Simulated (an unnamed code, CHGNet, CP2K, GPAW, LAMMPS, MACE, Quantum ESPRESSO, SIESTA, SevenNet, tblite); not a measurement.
# CP2K runs on glassy 72SiO2-17Al2O3-6BaO-6ZnO (mol %) (116 atoms)

Aim: run glassy 72SiO2-17Al2O3-6BaO-6ZnO (mol %) (116 atoms) in CP2K and see how near its forces come to a plane-wave reference.

Program: CP2K 2026.2. Level of theory: the method is named at each step. Results are calculated unless marked as measured.

## Step 1: Set-up

The cell holds 116 atoms: 26 Si, 12 Al, 2 Ba, 2 Zn and 74 O. Its edges and angles: a = 12.202 Å, b = 12.202 Å, c = 12.202 Å, α = 90.0°, β = 90.0°, γ = 90.0°. 116 atoms (26 Si, 12 Al, 2 Ba, 2 Zn, 74 O) placed at random at 2.42 g/cm³, melted at 4000 K for 10 ps at fixed volume with the Morse and Coulomb pair potential with partial charges (Pedone, Malavasi, Menziani, Cormack and Segre, J. Phys. Chem. B 110, 11780 (2006)). Quenched from 4000 K to 300 K at 50 K/ps and fixed volume, held 5 ps.

The yardstick, on the same geometry:

- method: Kohn-Sham DFT, PBE, SSSP efficiency 1.3.0 pseudopotentials, plane waves (Quantum ESPRESSO 7.5); sssp-pbe-1.3.0-efficiency, cutoffs 60/480 Ry, Γ point
- r.m.s. force component: 1.288 eV/Å
- longest force: 5.183 eV/Å
- pressure: 2.134 GPa
- gap (highest filled to lowest empty level): 2.497 eV
- time: 9.9 min on 4 MPI ranks of Arm Neoverse V1, shared host
- CPU time: 40 min

## Step 2: PBE, DZVP-UZH, 800/50 Ry, diagonalisation

Method: Kohn-Sham DFT, PBE, GTH-PBE pseudopotentials, Gaussian and plane waves, DZVP-MOLOPT (UZH set), diagonalisation.

Input file input.inp:

```
&GLOBAL
  PROJECT cell
  RUN_TYPE ENERGY_FORCE
  PRINT_LEVEL LOW
&END GLOBAL
&FORCE_EVAL
  METHOD QS
  STRESS_TENSOR ANALYTICAL
  &DFT
    BASIS_SET_FILE_NAME BASIS_MOLOPT_UZH
    POTENTIAL_FILE_NAME POTENTIAL_UZH
    &MGRID
      CUTOFF 800
      REL_CUTOFF 50
      NGRIDS 5
    &END MGRID
    &QS
      EPS_DEFAULT 1.0E-12
    &END QS
    &SCF
      SCF_GUESS ATOMIC
      EPS_SCF 1.0E-06
      MAX_SCF 200
      ADDED_MOS 14
      &DIAGONALIZATION
        ALGORITHM STANDARD
      &END DIAGONALIZATION
      &SMEAR ON
        METHOD FERMI_DIRAC
        ELECTRONIC_TEMPERATURE [K] 580
      &END SMEAR
      &MIXING
        METHOD BROYDEN_MIXING
        ALPHA 0.3
        NBROYDEN 8
      &END MIXING
      &PRINT
        &RESTART OFF
        &END RESTART
      &END PRINT
    &END SCF
    &XC
      &XC_FUNCTIONAL PBE
      &END XC_FUNCTIONAL
    &END XC
    &PRINT
      &MULLIKEN ON
      &END MULLIKEN
      &LOWDIN ON
      &END LOWDIN
      &MO ON
        EIGENVALUES T
        OCCUPATION_NUMBERS T
        MO_INDEX_RANGE 303 326
        &EACH
          QS_SCF 0
        &END EACH
        ADD_LAST NUMERIC
      &END MO
    &END PRINT
  &END DFT
  &SUBSYS
    &CELL
      A 12.20210 0.00000 0.00000
      B 0.00000 12.20210 0.00000
      C 0.00000 0.00000 12.20210
    &END CELL
    &TOPOLOGY
      COORD_FILE_NAME structure.xyz
      COORD_FILE_FORMAT XYZ
    &END TOPOLOGY
    &KIND Si
      BASIS_SET DZVP-MOLOPT-PBE-GTH-q4
      POTENTIAL GTH-PBE-q4
    &END KIND
    &KIND Al
      BASIS_SET DZVP-MOLOPT-PBE-GTH-q3
      POTENTIAL GTH-PBE-q3
    &END KIND
    &KIND Ba
      BASIS_SET DZVP-MOLOPT-PBE-GTH-q10
      POTENTIAL GTH-PBE-q10
    &END KIND
    &KIND Zn
      BASIS_SET DZVP-MOLOPT-PBE-GTH-q12
      POTENTIAL GTH-PBE-q12
    &END KIND
    &KIND O
      BASIS_SET DZVP-MOLOPT-PBE-GTH-q6
      POTENTIAL GTH-PBE-q6
    &END KIND
  &END SUBSYS
  &PRINT
    &FORCES ON
    &END FORCES
    &STRESS_TENSOR ON
    &END STRESS_TENSOR
  &END PRINT
&END FORCE_EVAL
```

Input file structure.xyz:

```xyz
116

Si 1.98589 7.85120 6.90968
Si 9.02931 5.94181 10.14531
Si 9.84160 11.53172 11.33099
Si 2.70594 3.68113 9.47249
Si 5.22238 7.48416 7.22791
Si 5.77843 8.74402 0.19780
Si 6.96899 0.60986 6.86161
Si 6.84111 10.05648 8.30048
Si 8.63518 3.28859 1.95758
Si 1.16310 1.03266 2.83479
Si 2.41138 0.93846 5.68142
Si 5.97708 5.26667 9.48921
Si 1.23168 4.08917 3.59401
Si 2.30778 10.89464 7.82191
Si 1.07452 8.94023 11.98124
Si 8.38748 8.91595 10.43182
Si 9.14901 2.21468 11.29866
Si 12.01834 6.45625 4.99713
Si 5.38601 3.31531 1.75588
Si 6.08177 11.30891 1.61751
Si 11.28011 8.22190 2.26910
Si 10.69538 11.38456 2.23933
Si 4.44388 5.81955 12.13426
Si 2.11536 6.90761 9.87150
Si 10.08821 5.01946 7.11602
Si 1.42655 4.83545 0.57862
Al 2.21029 1.54906 11.95379
Al 7.04232 2.28509 9.23919
Al 4.65449 2.84358 7.13945
Al 0.14691 2.54633 10.84083
Al 0.34776 11.62201 10.24012
Al 3.58656 10.96371 0.23343
Al 4.12358 3.38779 4.66169
Al 6.92835 12.02480 10.84108
Al 10.35714 5.68276 0.77081
Al 8.09707 0.60364 3.72420
Al 4.71892 1.49439 11.36857
Al 4.23193 9.34534 9.84941
Ba 10.66049 1.81299 5.28082
Ba 8.06046 6.09629 3.70480
Zn 6.68577 5.03556 6.51739
Zn 0.16082 2.59258 7.74296
O 5.04069 2.23372 0.66050
O 12.06251 0.00439 2.63883
O 1.18446 11.53843 8.76367
O 8.99209 2.47483 0.64940
O 10.85377 6.16499 6.09861
O 3.48260 0.30945 11.66570
O 10.83132 9.78291 2.54475
O 1.18031 7.77201 10.97030
O 9.51861 4.55968 1.93257
O 9.80878 5.62773 8.65690
O 10.82766 11.80077 10.18094
O 10.64340 2.41589 10.88159
O 3.53666 10.46550 8.84664
O 6.40439 11.80858 0.15692
[... 56 atom lines left out ...]
O 7.88085 1.11930 8.22885
O 7.63339 0.86098 5.39211
O 9.19611 7.56018 10.31993
O 2.09193 1.25669 1.56333
```

Run with:

```
OMP_NUM_THREADS=1 mpirun -np 4 cp2k.psmp -i input.inp > output.txt
```

Numbers of over 12 decimals in the logs are rounded to 6 here.

What it wrote:

```text
CP2K| version string:                                       CP2K version 2026.2
 CP2K| Input file name                                                 input.inp
 GLOBAL| Basis set file name                                    BASIS_MOLOPT_UZH
 GLOBAL| Potential file name                                       POTENTIAL_UZH
 GLOBAL| Run type                                                   ENERGY_FORCE
 GLOBAL| Total number of message passing processes                             4
 GLOBAL| Number of threads for this process                                    1
 TOTAL NUMBERS AND MAXIMUM NUMBERS
  Total number of            - Atomic kinds:                                   5
                             - Atoms:                                        116
                             - Shell sets:                                   116
                             - Shells:                                       586
                             - Primitive Cartesian functions:                546
                             - Cartesian basis functions:                   1658
                             - Spherical basis functions:                   1534
  Maximum angular momentum of- Orbital basis functions:                        3
                             - Local part of the GTH pseudopotential:          2
                             - Non-local part of the GTH pseudopotential:      4
 SCF PARAMETERS         Density guess:                                    ATOMIC
                        max_scf:                                             200
                        eps_scf:                                        1.00E-06
                        added MOs                                        14    0
                        Mixing method:                            BROYDEN_MIXING
                                                charge density mixing in g-space
                        Smear method:                                FERMI_DIRAC
                        Electronic temperature [K]:                        580.0
                        Electronic temperature [a.u.]:                  1.84E-03
                        Accuracy threshold:                             1.00E-10
 Extrapolation method: initial_guess
 Number of electrons:                                                        628
 Number of occupied orbitals:                                                314
 Number of molecular orbitals:                                               328
 Number of orbital functions:                                               1534
 Number of independent orbital functions:                                   1534
 SCF WAVEFUNCTION OPTIMIZATION
  Step     Update method      Convergence         Total energy    Change
     1 NoMix/Diag. 0.30E+00    2.01244622     -1492.6292578528 -1.49E+03
     2 Broy./Diag. 0.30E+00    0.14379649     -1369.0961410709  1.24E+02
     3 Broy./Diag. 0.30E+00    0.07334499     -1470.1367574473 -1.01E+02
     4 Broy./Diag. 0.30E+00    0.01593360     -1492.8186054507 -2.27E+01
     5 Broy./Diag. 0.30E+00    0.01768750     -1489.0931847112  3.73E+00
     6 Broy./Diag. 0.30E+00    0.00206326     -1491.3244249225 -2.23E+00
     7 Broy./Diag. 0.30E+00    0.00490458     -1491.1854109054  1.39E-01
[...]
18 Broy./Diag. 0.30E+00    0.00000171     -1491.3567261143 -3.05E-05
    19 Broy./Diag. 0.30E+00    0.00000135     -1491.3566475696  7.85E-05
    20 Broy./Diag. 0.30E+00    0.00000056     -1491.3566384797  9.09E-06
  *** SCF run converged in    20 steps ***
  Electronic density on regular grids:       -627.9999999999        0.0000000001
  Core density on regular grids:              627.9999999995       -0.0000000005
  Total charge density on r-space grids:       -0.0000000004
  Total charge density g-space grids:          -0.0000000004
  Overlap energy of the core charge distribution:               1.61991e-06
  Self energy of the core charge distribution:              -3672.469674
  Core Hamiltonian energy:                                   1041.447867
  Hartree energy:                                            1473.571706
  Exchange-correlation energy:                               -333.906538
  Electronic entropic energy:                                  -5.11e-12
  Fermi energy:                                                 0.118385
  Total energy:                                             -1491.356638
  Total energy (extrapolated to T->0):                      -1491.356638
 MO| EIGENVALUES AND OCCUPATION NUMBERS
 MO|
 MO|  Index      Eigenvalue [a.u.]        Eigenvalue [eV]             Occupation
 MO|    303               0.025532               0.694762               2.000000
 MO|    304               0.026473               0.720375               2.000000
 MO|    305               0.027744               0.754951               2.000000
 MO|    306               0.029234               0.795508               2.000000
 MO|    307               0.030303               0.824589               2.000000
 MO|    308               0.032726               0.890524               2.000000
[...]
MO|    324               0.228964               6.230439               0.000000
 MO|    325               0.233995               6.367326               0.000000
 MO|    326               0.239618               6.520347               0.000000
 MO| Sum:                                                             628.000000
 MO| E(Fermi):            0.118385 a.u.          3.221430 eV
 !-----------------------------------------------------------------------------!
                     Mulliken Population Analysis
 #  Atom  Element  Kind  Atomic population                           Net charge
       1     Si       1          2.919407                              1.080593
       2     Si       1          2.975121                              1.024879
       3     Si       1          2.921319                              1.078681
       4     Si       1          2.889904                              1.110096
       5     Si       1          2.900656                              1.099344
       6     Si       1          2.926842                              1.073158
[...]
# Total charge                            628.000000                  0.000000
 !-----------------------------------------------------------------------------!
 LOWDIN POPULATION ANALYSIS
 #  Atom  Element  Kind  Atomic population                           Net charge
[...]
114     O        5          6.108209                             -0.108209
     115     O        5          5.996913                              0.003087
     116     O        5          6.090288                             -0.090288
 # Total charge                            628.000000                  0.000000
 ENERGY| Total FORCE_EVAL ( QS ) energy [hartree]          -1491.356657
 FORCES| Atomic forces [hartree/bohr]
 FORCES|   Atom     x               y               z               |f|
 FORCES|      1  3.08486078E-02 -7.19785492E-03  5.58621292E-02   6.42185580E-02
 FORCES|      2  2.22969049E-02  2.57923709E-02 -6.67001512E-02   7.49086680E-02
 FORCES|      3  2.64400009E-03  1.21010787E-02  2.80212202E-02   3.06368345E-02
 FORCES|      4 -5.99875765E-02 -2.75651300E-03  2.62408208E-02   6.55338720E-02
 FORCES|      5 -3.90064009E-02  2.04276404E-02  4.02165552E-02   5.96335402E-02
 FORCES|      6 -1.61087983E-02 -1.41539854E-02 -8.59718655E-02   8.86058144E-02
[...]
FORCES|    114  9.11620259E-03 -2.99569725E-03  6.57583314E-03   1.16327526E-02
 FORCES|    115  1.63065148E-02  1.44653981E-02  3.86071099E-03   2.21371917E-02
 FORCES|    116 -1.88132626E-03 -9.15312206E-03 -2.08757017E-02   2.28716845E-02
 FORCES| Sum     1.73995162E-03 -4.99116314E-05  9.03522177E-04
 FORCES| Total atomic force                                       1.96119227E-03
 STRESS| Analytical stress tensor [bar]
 STRESS|                        x                   y                   z
 STRESS|      x        3.11527274812E+04  -1.81905707327E+04   6.22594472506E+03
 STRESS|      y       -1.81905707327E+04   4.47997013534E+02   5.42769911613E+02
 STRESS|      z        6.22594472506E+03   5.42769911613E+02   2.60955083138E+04
 STRESS| 1/3 Trace                                             1.92320776028E+04
```

Banners, paths, timers and routine set-up lines are dropped from the logs unmarked, and long logs keep their key lines alone; longer cuts are marked.

Against the reference:

| Property | Result |
| --- | --- |
| r.m.s. force component | 1.25 eV/Å |
| r.m.s. difference of force components | 93.74 meV/Å |
| longest difference of force vectors | 356.4 meV/Å |
| force difference over r.m.s. force | 7.277 % |
| slope of forces against the reference's | 0.9685 |
| correlation of force components | 0.9977 |
| gap (highest filled to lowest empty level) | 2.431 eV |
| gap difference | -0.0659 eV |
| pressure | 1.923 GPa |
| pressure difference | -0.2105 GPa |

Length of the force difference by element (eV/Å):

```tsv
element	atoms	mean	most
Al	12	0.22	0.35
Ba	2	0.15	0.21
O	74	0.12	0.36
Si	26	0.17	0.32
Zn	2	0.060	0.081
```

Levels nearest the highest filled one (eV from it): -1.31, -1.29, -1.25, -1.21, -1.18, -1.12, -1.07, -1.05, -0.97, -0.91, -0.42, 0.00, 2.43, 2.81, 3.03, 3.14, 3.35, 3.53, 3.80, 3.95, 4.05, 4.22, 4.36, 4.51.

A closer look about O116, picked at random: 9 atoms, nearest first, numbered in the order of the input, with positions taken from that point.

```tsv
atom	x	y	z	distance (Å)	bonds	Mulliken charge (e)	Fx	Fy	Fz (eV/Å)
O116	0.00	0.00	0.00	0.00	2	-0.69	-0.10	-0.47	-1.07
Si10	-0.93	-0.22	1.27	1.59	4	1.06	0.23	0.52	-0.59
Al27	0.12	0.29	-1.81	1.84	5	1.39	-0.05	0.74	2.44
O59	-1.40	1.32	1.76	2.61	3	-0.66	-2.09	-0.92	0.71
O69	-0.07	-0.65	2.59	2.67	2	-0.52	0.11	-1.26	-0.46
O48	1.39	-0.95	-2.10	2.69	3	-0.94	-0.20	0.36	-0.95
O87	-0.81	2.04	-1.67	2.76	3	-0.82	-0.32	-0.99	-1.34
O44	-2.23	-1.25	1.08	2.78	2	-0.61	1.34	0.95	0.46
O58	-1.26	-0.35	-2.61	2.92	3	-0.93	-0.66	0.25	-0.63
```

Forces lie 7.3 % from the reference's.

## Step 3: PBE, SZV-MOLOPT-SR, 800/50 Ry, diagonalisation

Method: Kohn-Sham DFT, PBE, GTH-PBE pseudopotentials, Gaussian and plane waves, SZV-MOLOPT-SR-GTH, diagonalisation.

input.inp, as its differences from that of step 2:

```diff
@@ -9,4 +9,4 @@
   &DFT
-    BASIS_SET_FILE_NAME BASIS_MOLOPT_UZH
-    POTENTIAL_FILE_NAME POTENTIAL_UZH
+    BASIS_SET_FILE_NAME BASIS_MOLOPT
+    POTENTIAL_FILE_NAME GTH_POTENTIALS
     &MGRID
@@ -67,8 +67,31 @@
     &END CELL
-    &TOPOLOGY
-      COORD_FILE_NAME structure.xyz
-      COORD_FILE_FORMAT XYZ
-    &END TOPOLOGY
+    &COORD
+      Si 1.98589 7.85120 6.90968
+      Si 9.02931 5.94181 10.14531
+      Si 9.84160 11.53172 11.33099
+      Si 2.70594 3.68113 9.47249
+      Si 5.22238 7.48416 7.22791
+      Si 5.77843 8.74402 0.19780
+      Si 6.96899 0.60986 6.86161
+      Si 6.84111 10.05648 8.30048
+      Si 8.63518 3.28859 1.95758
+      Si 1.16310 1.03266 2.83479
+      Si 2.41138 0.93846 5.68142
+      Si 5.97708 5.26667 9.48921
+      Si 1.23168 4.08917 3.59401
+      Si 2.30778 10.89464 7.82191
+      Si 1.07452 8.94023 11.98124
+      Si 8.38748 8.91595 10.43182
+      Si 9.14901 2.21468 11.29866
+      Si 12.01834 6.45625 4.99713
+      Si 5.38601 3.31531 1.75588
+      Si 6.08177 11.30891 1.61751
+[... 92 atom lines left out ...]
+      O 7.88085 1.11930 8.22885
+      O 7.63339 0.86098 5.39211
+      O 9.19611 7.56018 10.31993
+      O 2.09193 1.25669 1.56333
+    &END COORD
     &KIND Si
-      BASIS_SET DZVP-MOLOPT-PBE-GTH-q4
+      BASIS_SET SZV-MOLOPT-SR-GTH-q4
       POTENTIAL GTH-PBE-q4
@@ -76,3 +99,3 @@
     &KIND Al
-      BASIS_SET DZVP-MOLOPT-PBE-GTH-q3
+      BASIS_SET SZV-MOLOPT-SR-GTH-q3
       POTENTIAL GTH-PBE-q3
@@ -80,3 +103,3 @@
     &KIND Ba
-      BASIS_SET DZVP-MOLOPT-PBE-GTH-q10
+      BASIS_SET SZV-MOLOPT-SR-GTH-q10
       POTENTIAL GTH-PBE-q10
@@ -84,3 +107,3 @@
     &KIND Zn
-      BASIS_SET DZVP-MOLOPT-PBE-GTH-q12
+      BASIS_SET SZV-MOLOPT-SR-GTH-q12
       POTENTIAL GTH-PBE-q12
@@ -88,3 +111,3 @@
     &KIND O
-      BASIS_SET DZVP-MOLOPT-PBE-GTH-q6
+      BASIS_SET SZV-MOLOPT-SR-GTH-q6
       POTENTIAL GTH-PBE-q6
```

Run with:

```
OMP_NUM_THREADS=2 cp2k.psmp -i input.inp > output.txt
```

What it wrote:

```text
CP2K| version string:                                       CP2K version 2026.2
 CP2K| Input file name                                                 input.inp
 GLOBAL| Basis set file name                                        BASIS_MOLOPT
 GLOBAL| Potential file name                                      GTH_POTENTIALS
 GLOBAL| Run type                                                   ENERGY_FORCE
 GLOBAL| Total number of message passing processes                             1
 GLOBAL| Number of threads for this process                                    2
[... lines left out ...]
                        Smear method:                                FERMI_DIRAC
[... lines left out ...]
 Number of electrons:                                                        628
[... lines left out ...]
  Step     Update method    Convergence         Total energy    Change
[... lines left out ...]
  *** SCF run converged in    21 steps ***
[... lines left out ...]
  Fermi energy:                                                 0.174198
  Total energy:                                             -1483.272202
  Total energy (extrapolated to T->0):                      -1483.272202
[... lines left out ...]
 MO| E(Fermi):            0.174198 a.u.          4.740178 eV
[... lines left out ...]
     115     O        5          6.658583                             -0.658583
     116     O        5          6.643589                             -0.643589
 # Total charge                            628.000000                 -0.000000
 ENERGY| Total FORCE_EVAL ( QS ) energy [hartree]          -1483.272188
 FORCES| Atomic forces [hartree/bohr]
 FORCES|   Atom     x               y               z               |f|
 FORCES|      1  3.07177640E-02 -1.60056198E-02  4.18075163E-02   5.42920741E-02
 FORCES|      2  3.94844914E-02  1.46048403E-02 -9.16452190E-02   1.00852231E-01
 FORCES|      3 -1.03934856E-03  4.74532409E-03  4.67751521E-02   4.70267286E-02
[...]
FORCES|    115  4.01382706E-02  6.03378048E-03  6.81365538E-03   4.11571765E-02
 FORCES|    116  3.11859609E-02 -1.00145001E-03 -6.75796434E-02   7.44350405E-02
 FORCES| Sum     2.59501105E-03 -7.16764182E-04  1.83608296E-03
 FORCES| Total atomic force                                       3.25868591E-03
 STRESS| Analytical stress tensor [bar]
 STRESS|                        x                   y                   z
 STRESS|      x        1.92271205413E+05  -1.72688327378E+04   7.59661968613E+03
 STRESS|      y       -1.72688327378E+04   1.61491338627E+05   6.85478934974E+03
 STRESS|      z        7.59661968613E+03   6.85478934974E+03   2.02522509743E+05
 STRESS| 1/3 Trace                                             1.85428351261E+05
```

Numbers from this run, and their distance from the reference:

| Quantity | Value |
| --- | --- |
| r.m.s. force component | 1.936 eV/Å |
| r.m.s. difference of force components | 985.9 meV/Å |
| longest difference of force vectors | 4170 meV/Å |
| force difference over r.m.s. force | 76.53 % |
| slope of forces against the reference's | 1.336 |
| correlation of force components | 0.8891 |
| gap (highest filled to lowest empty level) | 1.594 eV |
| gap difference | -0.9028 eV |
| pressure | 18.54 GPa |
| pressure difference | 16.41 GPa |

This is a coarse setting, run to see what it loses.

Against the first run (7.3 %), the force difference from the reference is 77 %, with 476 basis functions against 1534; this set comes with other potentials too, so the change isn't the basis's alone.

(Continued in part 2 of 2.)

[Also dropped from logs without a mark: logging warnings of Python, and SIESTA's first energy breakdown and zero terms.]

[Logs are printed without paths, hosts, clocks, repeated set-up lines and the standing remarks that a program may print on its own settings, such as how far it seeks lower states.]

[Hosts, paths, dates, database ids (printed as entryN), source tags and the programs' standing remarks are cut or masked in the printed files.]
